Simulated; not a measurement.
Consider Te2W (model structure).

The cell holds 3 atoms: 1 W and 2 Te. Its edges and angles: a = 3.558 Å, b = 6.163 Å, c = 18.630 Å, α = 90.0°, β = 90.0°, γ = 30.0°. All Mo replaced by W in a single layer of Te2Mo. Vacuum lies along c.

```xyz
3
Lattice="3.5584 0.0000 0.0000 5.3376 3.0817 0.0000 0.0000 0.0000 18.6300" Properties=species:S:1:pos:R:3
W     1.7792    1.0272    9.3150
Te    0.0000    0.0000   11.1284
Te    0.0000    0.0000    7.5016
```

Level of theory: DFT, PBEsol, plane-wave PAW, default files, scalar-relativistic, independent-particle optical response without local fields. Run with response mesh 27×27×1, line width 0.1 eV, cutoff 420 eV, fixed occupations, geometry relaxed. Values taken over the cell's volume include its vacuum. Excitons and phonon-assisted transitions are missing, and so are local fields; PBEsol gaps are as a rule too small, which pulls the onset down and the polarisability up.

Give the absorbance of the free sheet against photon energy at this level of theory.

Light drives vertical transitions, so the absorption sets in only above the least direct gap, 1.06 eV, apart from the broadening. The most distinct maxima of the absorbance of the free sheet, E ∥ x or y lie at 2.00, 3.70, 5.30, 6.80 and 8.60 eV, the highest at 3.7 eV. It passes 3 % of its top at 1 eV.

The absorbance of the free sheet, E ∥ x or y has structure finer than the step of the table below, so its rows give means over 0.5 eV, whole bins alone (the curve runs from 0 to 10 eV). Peaks (eV: height): 2.00: 16.6, 3.70: 24.2, 5.30: 23.5, 6.80: 11.5, 8.60: 18.2.

The absorbance of the free sheet, E ∥ x or y by photon energy; means over each step:

```
photon energy (eV)  absorbance of the free sheet, E ∥ x or y (%)
               0.5                                             0
               1.0                                          1.53
               1.5                                          3.88
               2.0                                          13.8
               2.5                                          10.8
               3.0                                          16.7
               3.5                                          22.6
               4.0                                          20.6
               4.5                                          15.4
               5.0                                          16.3
               5.5                                          18.5
               6.0                                          8.26
               6.5                                          9.03
               7.0                                          10.2
               7.5                                          8.66
               8.0                                          13.3
               8.5                                          16.3
               9.0                                          15.7
               9.5                                          12.2
```

Run time: 35 s on 4 threads of Intel Xeon Platinum 8488C (Sapphire Rapids), shared host (SCF and optical response, PBEsol, Te2W, 3 atoms, k-mesh 15×15×1, cutoff 420 eV, dense mesh 27×27×1).

[Logs are printed without paths, hosts, clocks, repeated set-up lines and the standing remarks that a program may print on its own settings, such as how far it seeks lower states.]

[Hosts, paths, dates, database ids (printed as entryN), source tags and the programs' standing remarks are cut or masked in the printed files.]
